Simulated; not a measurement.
**Cu_i (void) (+2) in a 54-atom cell of LiF (Fm-3m)**

Wanted: the geometry of Cu_i (void) at charge +2 in LiF (Fm-3m), and the states that it brings. We take a cell of 54 host atoms with 1 Cu put in.

Main program and level: unnamed code; plane-wave PAW DFT, PBEsol; relaxation and single points of a defect supercell at fixed charge in a uniform background.

## (1) Starting point

The cell holds 55 atoms: 27 Li, 27 F and 1 Cu. Its edges and angles: a = 8.499 Å, b = 8.499 Å, c = 8.499 Å, α = 60.0°, β = 60.0°, γ = 60.0°. It derives from LiF (space group Fm-3m). Nearest the centre at fractional (0.083, 0.750, 0.750): Cu55 at 0.00 Å, Li17 at 1.73 Å, F54 at 1.73 Å, F16 at 1.73 Å, F12 at 1.73 Å, Li5 at 1.73 Å, Li13 at 1.73 Å, Li35 at 1.73 Å. The cell carries charge +2.

Structure file:

```xyz
55
Lattice="0.0000 6.0099 6.0099 6.0099 0.0000 6.0099 6.0099 6.0099 0.0000" Properties=species:S:1:pos:R:3 pbc="T T T"
Li    0.0000    0.0000    0.0000
F     2.0033    2.0033    2.0033
Li    2.0033    2.0033    0.0000
F     4.0066    4.0066    2.0033
Li    4.0066    4.0066    0.0000
F     6.0099    6.0099    2.0033
Li    2.0033    0.0000    2.0033
F     4.0066    2.0033    4.0066
Li    4.0066    2.0033    2.0033
F     6.0099    4.0066    4.0066
Li    6.0099    4.0066    2.0033
F     8.0132    6.0099    4.0066
Li    4.0066    0.0000    4.0066
F     6.0099    2.0033    6.0099
Li    6.0099    2.0033    4.0066
F     8.0132    4.0066    6.0099
Li    8.0132    4.0066    4.0066
F    10.0165    6.0099    6.0099
Li    0.0000    2.0033    2.0033
F     2.0033    4.0066    4.0066
Li    2.0033    4.0066    2.0033
F     4.0066    6.0099    4.0066
Li    4.0066    6.0099    2.0033
F     6.0099    8.0132    4.0066
Li    2.0033    2.0033    4.0066
F     4.0066    4.0066    6.0099
Li    4.0066    4.0066    4.0066
F     6.0099    6.0099    6.0099
Li    6.0099    6.0099    4.0066
F     8.0132    8.0132    6.0099
Li    4.0066    2.0033    6.0099
F     6.0099    4.0066    8.0132
Li    6.0099    4.0066    6.0099
F     8.0132    6.0099    8.0132
Li    8.0132    6.0099    6.0099
F    10.0165    8.0132    8.0132
Li    0.0000    4.0066    4.0066
F     2.0033    6.0099    6.0099
Li    2.0033    6.0099    4.0066
F     4.0066    8.0132    6.0099
Li    4.0066    8.0132    4.0066
F     6.0099   10.0165    6.0099
Li    2.0033    4.0066    6.0099
F     4.0066    6.0099    8.0132
Li    4.0066    6.0099    6.0099
F     6.0099    8.0132    8.0132
Li    6.0099    8.0132    6.0099
F     8.0132   10.0165    8.0132
Li    4.0066    4.0066    8.0132
F     6.0099    6.0099   10.0165
Li    6.0099    6.0099    8.0132
F     8.0132    8.0132   10.0165
Li    8.0132    8.0132    8.0132
F    10.0165   10.0165   10.0165
Cu    9.0148    5.0082    5.0082
```

Known beforehand: the electronic dielectric constant, 2.09, and the static one, 9.46, from a response run on this crystal (DFPT, PBEsol) at that run's own cell.

The cell's shortest repeat is 8.5 Å.

Spin is on, and the cell's moment is fixed at 1 μB.

## (2) Relaxing the atoms, PBEsol

Each atom starts 0.05 Å or so off its site in a random direction: a symmetric start keeps its symmetry, and would miss off-centre moves and Jahn–Teller distortions. Forces are taken at one point at (¼, ¼, ¼). The cell holds 2 electrons fewer than the neutral one, with a uniform background that keeps it neutral on the whole. The electron count is odd, so at least one spin is unpaired; this run locks the moment at 1 μB.

A first try with fixed occupations did not converge (148 cycles in all, 69 s). This run has a Fermi–Dirac width of 0.01 eV.

Contents of qp2_M1.relax_smeared/input.yaml:

```yaml
crystal:
  lattice:
    - [0.0, 2.00329385, 2.00329385]
    - [2.00329385, 0.0, 2.00329385]
    - [2.00329385, 2.00329385, 0.0]
  atoms:
    - { symbol: Li, position: [0.0, 0.0, 0.0] }
    - { symbol: F, position: [0.5, 0.5, 0.5] }
  supercell: [3, 3, 3]
  defects: [{ interstitial: { symbol: Cu, position: [0.083333, 0.75, 0.75] } }]
total_charge: 2
basis:
  ecutwfc: 420
  xc_grid: 2
hamiltonian:
  xc: pbesol
  pseudopotentials: { kind: paw, paw: { folder: soft_1 }, xc_functional: pbe }
kpoints:
  mp_grid: { grid: [1, 1, 1], shift: [0.25, 0.25, 0.25] }
magnetization:
  spin_polarized: true
  initial_magnetization: 1
  spin_locking: { lock_magnetization: hard }
scf:
  occupations: { method: fermi_dirac, width: 0.01 }
  max_iter: 80
output:
  forces: true
  charged_corrections: { epsilon: 2.09, static_epsilon: 9.46 }
relax:
  f_tol: 0.02
  max_steps: 80
  random_displacement: { amplitude: 0.05, seed: 5965 }
checkpoint:
  write: "../qp2_M1.relax_smeared.run"
  compress: false
  write_wavefunctions: true
  write_every: 100000
```

Started as:

```sh
$ dft run input.yaml --threads 4 --pin off --max-ram 7536MiB --backend cpu --events-out ev --progress --plain --runs-dir out
```

Numbers of over 12 decimals in the logs are rounded to 6 here.

The log of the run:

```text
[... repeated set-up lines and file paths are left out, and long positions are rounded to six places ...]
Engine: dft, aarch64-unknown-linux-gnu
Pseudopotentials: kind: paw
Pseudopotential: Li, paw, valence charge 3, recommended cutoff 420 eV (normal), soft_1/Li.paw
Pseudopotential: F, paw, valence charge 7, recommended cutoff 420 eV (normal), soft_1/F.paw
Pseudopotential: Cu, paw, valence charge 19, recommended cutoff 420 eV (normal), soft_1/Cu.paw
Functional definition: PBEsol
  exchange = pbesol_x
  correlation = pbesol_c
Crystal: 55 atoms, lattice volume = 434.138 Å³
Basis set: ecut = 420 eV, 8441 PW (Γ), exchange–correlation on 120×120×120 points (8 copies of the dense FFT grid, shifted against one another)
Bands: 199, of which v1, the nominal top of the filled ones, is band 144 counted from 1 (143 counted from 0)
Symmetry: 1 space group operations
k-points: 1
Non-local potential: Li, projectors of the file, l = 0: 3, l = 1: 2, l = 2: 1
Non-local potential: F, projectors of the file, l = 0: 2, l = 1: 2, l = 2: 1
Non-local potential: Cu, projectors of the file, l = 0: 3, l = 1: 2, l = 2: 3, l = 3: 1
PAW form: soft (Blöchl's): semilocal exchange-correlation on the pseudo side does not see the compensation charge
PAW frozen core: F, regenerated for the run's functional, and the local potential with it (the file was generated under x = pbe(κ = 0.804, μ = 0.219515), c = pbe(β = 0.066725))
PAW frozen core: Cu, regenerated for the run's functional, and the local potential with it (the file was generated under x = pbe(κ = 0.804, μ = 0.219515), c = pbe(β = 0.066725))
PAW one-centre angular grid: Li, 110 points (default); XC on 64 Gauss nodes
PAW one-centre angular grid: F, 110 points (default); XC on 64 Gauss nodes
PAW one-centre angular grid: Cu, 590 points (default); XC on 64 Gauss nodes
Initial density: superposition of atomic densities (chi_scale 0.1, normalization cell, long waves 3 % of neutral atoms scaled as one to the charged cell's electrons (reshape's long-wave potential 1.03 eV rms, cloud 1.89 Å wide))
Starting moments: Σ|m| = 1 μB on 55 of 55 sites
Initial wavefunctions: pseudopotential atomic-orbital guess
Functional: x = pbesol(κ = 0.804, μ = 0.123457), c = pbesol(β = 0.046)
SCF iter   1: F=—  HF=-33797.750181 eV  |F-HF|=—  |Δ(HF+E_count)|=         —  Δρ=9.15e-2 (↑8.61e-2 ↓9.15e-2)  dr2=1.11e2  dr2_m=5.28e-1  M=1.000 μB ∫|m|=1.035 μB  β_m=0.30  ethr=3.10e-3  ⟨swp⟩=6.0  Hψ=1720  notcnv=0  defer=56
preconditioner: auto → Resta (q_TF=auto, 2.546 Å⁻¹)  ε∞=3.0  [insulator: Δε(μ)=0.077 eV  Ē_g=18.473 eV  σ=0.010 eV  W_gap=0.96  n_scr=112 (ndim 8)  ℏωp=26.0 eV  f_vac=0.000  D(μ)=4.03/eV (n_scr^D=14)  ε∞_Penn≈3.0]
spin=Collinear: Resta preconditioning applied to the charge; magnetization (m = ρ↑ − ρ↓) channel mixes plain (no charge-response kernel on spin).
SCF iter   2: F=—  HF=-33770.948021 eV  |F-HF|=—  |Δ(HF+E_count)|=    2.68e1  Δρ=4.76e-2 (↑4.33e-2 ↓4.76e-2)  dr2=3.41e1  dr2_m=1.96e-1  M=1.000 μB ∫|m|=1.037 μB  β_m=0.43  ethr=3.10e-3  ⟨swp⟩=4.0  Hψ=938  notcnv=0  defer=101
SCF iter   3: F=—  HF=-33762.931928 eV  |F-HF|=—  |Δ(HF+E_count)|=    8.02e0  Δρ=3.02e-2 (↑1.53e-2 ↓3.02e-2)  dr2=9.52e0  dr2_m=5.24e-1  M=1.000 μB ∫|m|=1.093 μB  β_m=0.44  ethr=3.10e-3  ⟨swp⟩=3.0  Hψ=760  notcnv=0  defer=100
SCF iter   4: F=—  HF=-33761.741897 eV  |F-HF|=—  |Δ(HF+E_count)|=    1.19e0  Δρ=1.72e-2 (↑9.68e-3 ↓1.72e-2)  dr2=3.21e0  dr2_m=1.55e-1  M=1.000 μB ∫|m|=1.080 μB  β_m=0.44  ethr=3.10e-3  ⟨swp⟩=2.0  Hψ=640  notcnv=0  defer=100
SCF iter   5: F=—  HF=-33762.364679 eV  |F-HF|=—  |Δ(HF+E_count)|=   6.23e-1  Δρ=4.39e-2 (↑8.45e-3 ↓4.39e-2)  dr2=6.21e0  dr2_m=1.49e0  M=1.000 μB ∫|m|=1.165 μB  β_m=0.72  ethr=1.12e-3  ⟨swp⟩=2.0  Hψ=498  notcnv=0  defer=100  recentre
SCF iter   6: F=—  HF=-33763.035069 eV  |F-HF|=—  |Δ(HF+E_count)|=   6.70e-1  Δρ=2.14e-2 (↑4.64e-3 ↓2.14e-2)  dr2=3.83e0  dr2_m=4.14e-1  M=1.000 μB ∫|m|=1.068 μB  β_m=0.65  ethr=1.12e-3  ⟨swp⟩=4.0  Hψ=612  notcnv=0  defer=100
SCF iter   7: F=—  HF=-33762.979973 eV  |F-HF|=—  |Δ(HF+E_count)|=   5.51e-2  Δρ=2.76e-2 (↑4.74e-3 ↓2.76e-2)  dr2=4.02e0  dr2_m=8.68e-1  M=1.000 μB ∫|m|=1.079 μB  β_m=0.55  ethr=1.12e-3  ⟨swp⟩=2.0  Hψ=468  notcnv=0  defer=100
SCF iter   8: F=—  HF=-33762.890809 eV  |F-HF|=—  |Δ(HF+E_count)|=   8.92e-2  Δρ=2.98e-2 (↑2.02e-3 ↓2.98e-2)  dr2=4.20e0  dr2_m=9.23e-1  M=1.000 μB ∫|m|=1.088 μB  β_m=0.54  ethr=1.12e-3  ⟨swp⟩=2.0  Hψ=302  notcnv=0  defer=100
SCF iter   9: F=—  HF=-33762.719709 eV  |F-HF|=—  |Δ(HF+E_count)|=   1.71e-1  Δρ=2.58e-2 (↑1.16e-3 ↓2.58e-2)  dr2=3.40e0  dr2_m=6.45e-1  M=1.000 μB ∫|m|=1.078 μB  β_m=0.63  ethr=1.12e-3  ⟨swp⟩=1.5  Hψ=300  notcnv=0  defer=100
SCF iter  10: F=—  HF=-33762.548110 eV  |F-HF|=—  |Δ(HF+E_count)|=   1.72e-1  Δρ=2.32e-2 (↑1.45e-3 ↓2.32e-2)  dr2=2.77e0  dr2_m=4.94e-1  M=1.000 μB ∫|m|=1.076 μB  β_m=0.52  ethr=1.12e-3  ⟨swp⟩=1.0  Hψ=458  notcnv=0  defer=100
SCF iter  11: F=—  HF=-33762.459575 eV  |F-HF|=—  |Δ(HF+E_count)|=   8.85e-2  Δρ=1.72e-2 (↑9.83e-4 ↓1.72e-2)  dr2=1.29e0  dr2_m=3.14e-1  M=1.000 μB ∫|m|=1.102 μB  β_m=0.76  ethr=9.66e-4  ⟨swp⟩=3.0  Hψ=316  notcnv=0  defer=100
SCF iter  12: F=—  HF=-33762.416007 eV  |F-HF|=—  |Δ(HF+E_count)|=   4.36e-2  Δρ=1.11e-2 (↑7.50e-4 ↓1.11e-2)  dr2=6.71e-1  dr2_m=1.14e-1  M=1.000 μB ∫|m|=1.049 μB  β_m=0.65  ethr=4.50e-4  ⟨swp⟩=4.0  Hψ=480  notcnv=0  defer=92
SCF iter  13: F=—  HF=-33762.408945 eV  |F-HF|=—  |Δ(HF+E_count)|=   7.06e-3  Δρ=3.37e-3 (↑5.80e-4 ↓3.37e-3)  dr2=6.39e-2  dr2_m=1.03e-2  M=1.000 μB ∫|m|=1.049 μB  β_m=0.56  ethr=2.34e-4  ⟨swp⟩=1.0  Hψ=306  notcnv=0  defer=92
SCF iter  14: F=—  HF=-33762.410714 eV  |F-HF|=—  |Δ(HF+E_count)|=   1.77e-3  Δρ=1.19e-2 (↑4.01e-4 ↓1.19e-2)  dr2=7.43e-1  dr2_m=1.36e-1  M=1.000 μB ∫|m|=1.051 μB  β_m=0.56  ethr=2.23e-5  ⟨swp⟩=2.0  Hψ=316  notcnv=0  defer=92
SCF iter  15: F=—  HF=-33762.417797 eV  |F-HF|=—  |Δ(HF+E_count)|=   7.08e-3  Δρ=1.30e-2 (↑3.32e-4 ↓1.30e-2)  dr2=8.10e-1  dr2_m=1.72e-1  M=1.000 μB ∫|m|=1.080 μB  β_m=0.35  ethr=2.23e-5  ⟨swp⟩=3.0  Hψ=334  notcnv=0  defer=92
SCF iter  16: F=—  HF=-33762.403199 eV  |F-HF|=—  |Δ(HF+E_count)|=   1.46e-2  Δρ=4.43e-3 (↑2.10e-4 ↓4.43e-3)  dr2=9.75e-2  dr2_m=1.99e-2  M=1.000 μB ∫|m|=1.053 μB  β_m=0.39  ethr=2.23e-5  ⟨swp⟩=2.0  Hψ=316  notcnv=0  defer=92
SCF iter  17: F=—  HF=-33762.402221 eV  |F-HF|=—  |Δ(HF+E_count)|=   9.78e-4  Δρ=5.46e-3 (↑1.96e-4 ↓5.46e-3)  dr2=1.53e-1  dr2_m=3.02e-2  M=1.000 μB ∫|m|=1.047 μB  β_m=0.35  ethr=2.23e-5  ⟨swp⟩=1.0  Hψ=382  notcnv=0  defer=92
[...]
relax step  14: F+E_penalty+E_count = -33770.38513023 eV  Δ(F+E_penalty+E_count) = -6.175e-2 eV  max|allowed force component| = 4.962e-1 eV/Å  Δτ_max = 0.2000 Å  (8 SCF iters, dr2 threshold 1.30e-5 eV, accepted)
relax step  15: F+E_penalty+E_count = -33770.48716517 eV  Δ(F+E_penalty+E_count) = -1.020e-1 eV  max|allowed force component| = 7.808e-2 eV/Å  Δτ_max = 0.0941 Å  (6 SCF iters, dr2 threshold 2.80e-5 eV, accepted)
relax step  16: F+E_penalty+E_count = -33770.49368634 eV  Δ(F+E_penalty+E_count) = -6.521e-3 eV  max|allowed force component| = 8.610e-2 eV/Å  Δτ_max = 0.0584 Å  (9 SCF iters, accepted)
relax step  17: F+E_penalty+E_count = -33770.49878291 eV  Δ(F+E_penalty+E_count) = -5.097e-3 eV  max|allowed force component| = 1.326e-1 eV/Å  Δτ_max = 0.0161 Å  (7 SCF iters, dr2 threshold 4.63e-7 eV, accepted)
relax step  18: F+E_penalty+E_count = -33770.51285840 eV  Δ(F+E_penalty+E_count) = -1.408e-2 eV  max|allowed force component| = 8.501e-2 eV/Å  Δτ_max = 0.1542 Å  (7 SCF iters, dr2 threshold 1.76e-5 eV, accepted)
relax step  19: F+E_penalty+E_count = -33770.52346289 eV  Δ(F+E_penalty+E_count) = -1.060e-2 eV  max|allowed force component| = 2.098e-2 eV/Å  Δτ_max = 0.0424 Å  (6 SCF iters, dr2 threshold 2.97e-6 eV, accepted)
SCF iter   1: F=—  HF=-33770.523352 eV  |F-HF|=—  |Δ(HF+E_count)|=         —  Δρ=5.20e-4 (↑3.89e-4 ↓5.20e-4)  dr2=1.28e-3  dr2_m=9.08e-5  M=1.000 μB ∫|m|=1.081 μB  β_m=0.30  ethr=3.80e-6  ⟨swp⟩=5.0  Hψ=1048  notcnv=0  defer=102
SCF iter   2: F=—  HF=-33770.523350 eV  |F-HF|=—  |Δ(HF+E_count)|=   1.66e-6  Δρ=3.41e-4 (↑2.70e-4 ↓3.41e-4)  dr2=5.72e-4  dr2_m=3.37e-5  M=1.000 μB ∫|m|=1.081 μB  β_m=0.54  ethr=4.44e-7  ⟨swp⟩=2.0  Hψ=460  notcnv=0  defer=102
SCF iter   3: F=—  HF=-33770.523413 eV  |F-HF|=—  |Δ(HF+E_count)|=   6.26e-5  Δρ=1.12e-4 (↑7.81e-5 ↓1.12e-4)  dr2=1.07e-4  dr2_m=2.59e-6  M=1.000 μB ∫|m|=1.081 μB  β_m=0.51  ethr=1.99e-7  ⟨swp⟩=2.0  Hψ=582  notcnv=0  defer=102
SCF iter   4: F=—  HF=-33770.523418 eV  |F-HF|=—  |Δ(HF+E_count)|=   5.61e-6  Δρ=5.16e-5 (↑2.93e-5 ↓5.16e-5)  dr2=2.02e-5  dr2_m=7.97e-7  M=1.000 μB ∫|m|=1.081 μB  β_m=0.48  ethr=3.72e-8  ⟨swp⟩=2.0  Hψ=584  notcnv=0  defer=102
SCF iter   5: F=—  HF=-33770.523995 eV  |F-HF|=—  |Δ(HF+E_count)|=   5.76e-4  Δρ=1.87e-5 (↑1.44e-5 ↓1.87e-5)  dr2=2.56e-6  dr2_m=1.29e-7  M=1.000 μB ∫|m|=1.081 μB  β_m=0.64  ethr=7.03e-9  ⟨swp⟩=2.0  Hψ=583  notcnv=0  defer=102
SCF iter   6: F=—  HF=-33770.523995 eV  |F-HF|=—  |Δ(HF+E_count)|=   3.10e-7  Δρ=4.11e-6 (↑3.60e-6 ↓4.11e-6)  dr2=1.51e-7  dr2_m=4.21e-9  M=1.000 μB ∫|m|=1.081 μB  β_m=0.69  ethr=8.94e-10  ⟨swp⟩=2.0  Hψ=578  notcnv=0  defer=102
SCF iter   7: F=-33770.523995 eV  HF=-33770.523995 eV  |F-HF|=8.03e-9  |Δ(HF+E_count)|=   5.93e-8  Δρ=1.84e-6 (↑1.52e-6 ↓1.84e-6)  dr2=2.76e-8  dr2_m=5.83e-10  M=1.000 μB ∫|m|=1.081 μB  ethr=3.48e-11  ⟨swp⟩=3.0  Hψ=979  notcnv=0
SCF 20 converged in 7 iterations: F = -33770.523995 eV  dr2 = 2.76e-8
relax step  20: F+E_penalty+E_count = -33770.52399492 eV  Δ(F+E_penalty+E_count) = -5.320e-4 eV  max|allowed force component| = 8.335e-3 eV/Å  Δτ_max = 0.0134 Å  (7 SCF iters, accepted)
NSCF: frozen V_eff on 1 k-points
the band table was solved once a step of the walk had ended and its energy, with any forces and stress, was formed, with the checks that follow a solve (1652 applications of the Hamiltonian). They found nothing against the state; [...]
SCF converged after 7 iterations
Stability checked in part: among states of this total moment the steps that led to this state did not find it unstable. No probe was made; neither looks for a lower state of another moment (fixed_total_moment; see scf.lower_state_search)
Magnetization: 1.0000 μB (144.0000 up, 143.0000 down)
Absolute magnetization: 1.0705 μB (∫|ρ↑−ρ↓|, with the PAW one-centre terms)
Spin contamination: 0.0008 ħ² per cell (⟨S²⟩ above its minimum at these occupations)
Per-site moments (μB) at R_I (Å): [(4.836809100423484e-6, 0.797593), (0.00117833, 0.802165), (-0.000187638, 0.773988), [... 52 left out ...]
Free energy (F): -33770.523995 eV
Harris-Foulkes:  -33770.523995 eV  (|F-HF|=8.03e-9)
Internal energy: -33770.523995 eV  (E = F + TS)
E sigma→0 (E₀):  -33770.523995 eV
Fermi energy:    3.332990 (↑ 6.046654, ↓ 3.332990) eV
--- Per-component energies (eV) ---
  E_band       = -3625.334746
  E_kinetic    = 6072.369667
  E_local      = -24533.254629  (includes V_loc(G=0)·N_el)
  E_nonlocal   = 2731.013817
  E_hartree    = 9155.800939
  E_xc         = -2372.523101
  E_vxc        = -3065.216883  (∫ρ·V_xc dr)
  E_paw        = -7737.690386  (= ΣΔE_a)
  E_vpaw       = -3141.874420  (= ΣTr[D̂ρ^β])
  E_aug_tail   = 0.027308  (compensation charges beyond the density's cutoff)
  E_ewald      = -17087.619763
  E_core_change = 1.352155  (= ΣΔE_core)
  E_smearing   = -0.000000  (= −TS)
  E_closure    = 0.000000  (closes the sum)
  E_deformation_potential = 32.776861  (in the stress; not in F)
  Σ components = -33770.523995   (vs F -33770.523995, Δ=0.00e0)
--- Forces (eV/Å), atoms counted from 1 ---
  atom   1  Li    -0.00009500    -0.00081234     0.00106936
  atom   2  F      0.00030879     0.00025908    -0.00002004
  [... 2 atoms left out ...]
  atom   5  Li     0.00831827     0.00148900     0.00833494
  [... 6 atoms left out ...]
  atom  12  F     -0.00217227     0.00352346    -0.00216649
  atom  13  Li    -0.00042965    -0.00151060     0.00138402
  [... 2 atoms left out ...]
  atom  16  F     -0.00170576    -0.00006924     0.00163356
  atom  17  Li    -0.00721667    -0.00165433    -0.00727471
  atom  18  F      0.00161470     0.00012748     0.00150283
  [... 16 atoms left out ...]
  atom  35  Li     0.00132785    -0.00129940    -0.00038349
  [... 12 atoms left out ...]
  atom  48  F      0.00118222     0.00092814    -0.00013386
  [... 5 atoms left out ...]
  atom  54  F      0.00120493    -0.00017168    -0.00124107
  atom  55  Cu     0.00134164    -0.00433732     0.00073061
  max |Σ_I F_I| component: 6.37e-6 eV/Å
--- Charged-cell corrections in eV (Makov–Payne, q = +2.000 e, ε = 9.460) ---
  F (periodic)     = -33770.523995  (uncorrected; the corrections below are reported, never added to it)
  E_corr1          = +1.161237  (monopole, q²α_M/2εL)
  F Makov-Payne    = -33769.362757  (F + E_corr1; no measured alignment; for a localised charge, not one spread in a band: unchecked)
  no potential alignment in this run, which stands beside a crystal: run the host's input off dft write-host-input, and read the two finished runs by dft place-levels (neither reads a slab, a wire or a sheet, whose cell leaves a vacuum)
--- Band table (eV) ---
  k-point 0 ↑: bands = ["-109.2023", "-67.3642", "-66.8622", "-65.9376", [... 191 left out ...] "18.7626", "18.7768", "18.9409", "19.0616"]
  k-point 0 ↓: bands = ["-108.3023", "-66.0825", "-65.9113", "-65.5614", [... 191 left out ...] "18.7749", "18.7800", "18.9513", "19.0638"]
--- Relaxed structure (20 steps of the walk, 19 accepted, 0 SCFs on fresh bases) ---
  F+E_penalty+E_count = -33770.52399492 eV   max|allowed force component| = 8.335e-3 eV/Å
  atoms:
    - { symbol: Li, position: [-0.004317, -0.000873, 0.012141] }
    - { symbol: F, position: [0.168527, 0.173699, 0.158126] }
    [... 2 atoms left out ...]
    - { symbol: Li, position: [0.014202, 0.071821, 0.679088] }
    [... 6 atoms left out ...]
    - { symbol: F, position: [0.130907, 0.556298, 0.795797] }
    - { symbol: Li, position: [-0.012197, 0.659094, 0.027993] }
    [... 2 atoms left out ...]
    - { symbol: F, position: [0.212680, 0.830774, 0.457028] }
    - { symbol: Li, position: [-0.009407, 0.589689, 0.655474] }
    - { symbol: F, position: [0.154025, 0.845657, 0.818908] }
    [... 16 atoms left out ...]
    - { symbol: Li, position: [0.363098, 0.659100, 0.652689] }
    [... 12 atoms left out ...]
    - { symbol: F, position: [0.820822, 0.488553, 0.846659] }
    [... 5 atoms left out ...]
    - { symbol: F, position: [0.792137, 0.830771, 0.877578] }
    - { symbol: Cu, position: [0.002425, 0.830732, 0.667316] }
```

It took 2.7 min on 4 threads of Arm Neoverse V2, shared host; peak memory 1.3 GiB; 10 min of CPU time.

Step by step:

| step | energy less that of the first step (eV) | largest force component (eV/Å) |
| --- | --- | --- |
| 1 | 0.0000 | 3.9116 |
| 2 | -2.8034 | 3.0101 |
| 3 | -5.8556 | 1.4521 |
| 4 | -7.0238 | 0.4113 |
| 5 | -7.2751 | 0.3998 |
| 6 | -7.2190 | 0.4952 |
| 7 | -7.3908 | 0.1167 |
| 8 | -7.3978 | 0.1159 |
| 9 | -7.4243 | 0.2713 |
| 10 | -7.4407 | 0.4344 |
| 11 | -7.5593 | 0.7074 |
| 12 | -7.7429 | 1.0045 |
| 13 | -7.9224 | 0.3385 |
| 14 | -7.9841 | 0.4962 |
| 15 | -8.0861 | 0.0781 |
| 16 | -8.0927 | 0.0861 |
| 17 | -8.0978 | 0.1326 |
| 18 | -8.1118 | 0.0850 |
| 19 | -8.1224 | 0.0210 |
| 20 | -8.1230 | 0.0083 |

Relaxation step 6 was tried and not accepted.

The atoms that moved most (Å, from the sites as typed, ahead of the random displacement, the mean shift of all atoms taken out):

| atom | dx | dy | dz | length |
| --- | --- | --- | --- | --- |
| Cu55 | 0.000 | -0.983 | 0.000 | 0.983 |
| Li5 | 0.518 | 0.160 | 0.518 | 0.750 |
| Li17 | -0.518 | -0.124 | -0.518 | 0.743 |
| F40 | -0.124 | 0.477 | -0.124 | 0.508 |
| F12 | 0.124 | -0.441 | 0.124 | 0.474 |
| F54 | 0.262 | 0.018 | -0.262 | 0.371 |
| F16 | -0.262 | 0.018 | 0.262 | 0.371 |
| Li13 | 0.134 | 0.095 | -0.118 | 0.202 |

The largest force component ends at 0.0083 eV/Å, within the tolerance of 0.02 eV/Å. The energy fell by 8.12 eV, counted from the randomly displaced start.

Neighbours of Cu55 at the end:

| atom | distance (Å) |
| --- | --- |
| F16 | 1.787 |
| F54 | 1.787 |
| F12 | 1.981 |
| F40 | 1.982 |
| Li5 | 2.154 |
| Li17 | 2.154 |
| F18 | 2.307 |
| F52 | 2.307 |

(Part 1 of 2 ends here.)

[Logs are printed without paths, hosts, clocks, repeated set-up lines and the standing remarks that a program may print on its own settings, such as how far it seeks lower states.]

[Hosts, paths, dates, database ids (printed as entryN), source tags and the programs' standing remarks are cut or masked in the printed files.]

[A defect's name tells the site on which it was built; relaxed atoms can leave that site.]

[For some hosts the program warned that the k-mesh of the response run may be too coarse for force constants and the static dielectric constant; such warnings are not shown here.]
